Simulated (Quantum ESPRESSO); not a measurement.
## PbF2 (Fluorocronite): pressure against volume, fitted and tested on a withheld row

The database entry behind the starting cell differs from later determinations by our own check (0.1 to 0.3 % short, probably kX units), so it need not match the best structure at ambient conditions.

System: PbF2 (Fluorocronite), 1 Pb and 2 F in the cell, space group Fm-3m. From the study “PbF2 (Fluorocronite): a mode Grüneisen parameter, worked out”.

Method: DFT PBE, scalar-relativistic, plane waves, GBRV ultrasoft pseudopotentials (Quantum ESPRESSO 7.5). Settings shared by all rows: cutoff 55 Ry, 8×8×8 k-mesh, fixed occupations, SCF threshold 1.00e-12 Ry.

Each row is one run; the cell is scaled evenly and the fractional positions agree within 0.0002.

The table, with one value held back (times on 4 MPI ranks of Arm Neoverse V2, shared host):

```
volume (Å³/atom)  pressure (GPa)  time
          16.871           4.820  12 s
          17.409           2.217  13 s
          17.948           0.027  11 s
          18.486               ?  10 s
          19.024          -3.367  11 s
```

Q: Fit the rows given and predict the pressure at volume = 18.486 Å³/atom.

**Law.** The bulk modulus is B = −dP/d ln V, and it changes with volume, so the pressure is fitted as a parabola in u = ln(V/17.948). In symbols, P = c0 + c1 u + c2 u², with pressure in GPa.

**Fit.** Least squares on 4 rows gives c0 = 0.018617, c1 = -67.5288 and c2 = 161.533.

```
volume (Å³/atom)          u  computed      fit  computed − fit
          16.871  -0.061883     4.820   4.8161          0.0039
          17.409  -0.030491     2.217   2.2278         -0.0108
          17.948          0     0.027   0.0186          0.0084
          19.024   0.058223    -3.367  -3.3655         -0.0015
```

At V = 17.948, where u = 0, the slope gives B = −dP/d ln V = 67.5 GPa. The fit crosses zero pressure at u = 2.8e-4, V = 17.95 Å³/atom.

**Prediction.** At volume = 18.486 Å³/atom, u = 0.029535, so the law predicts -1.8349 GPa. The computed value is -1.816 GPa, 0.0189 above the prediction (1.0 % of it). The row lies between fitted rows, so this is an interpolation.

[Host names and launcher messages were left out of these logs when they were recorded.]

[Logs are printed without paths, hosts, clocks, repeated set-up lines and the standing remarks that a program may print on its own settings, such as how far it seeks lower states.]

[Hosts, paths, dates, database ids (printed as entryN), source tags and the programs' standing remarks are cut or masked in the printed files.]
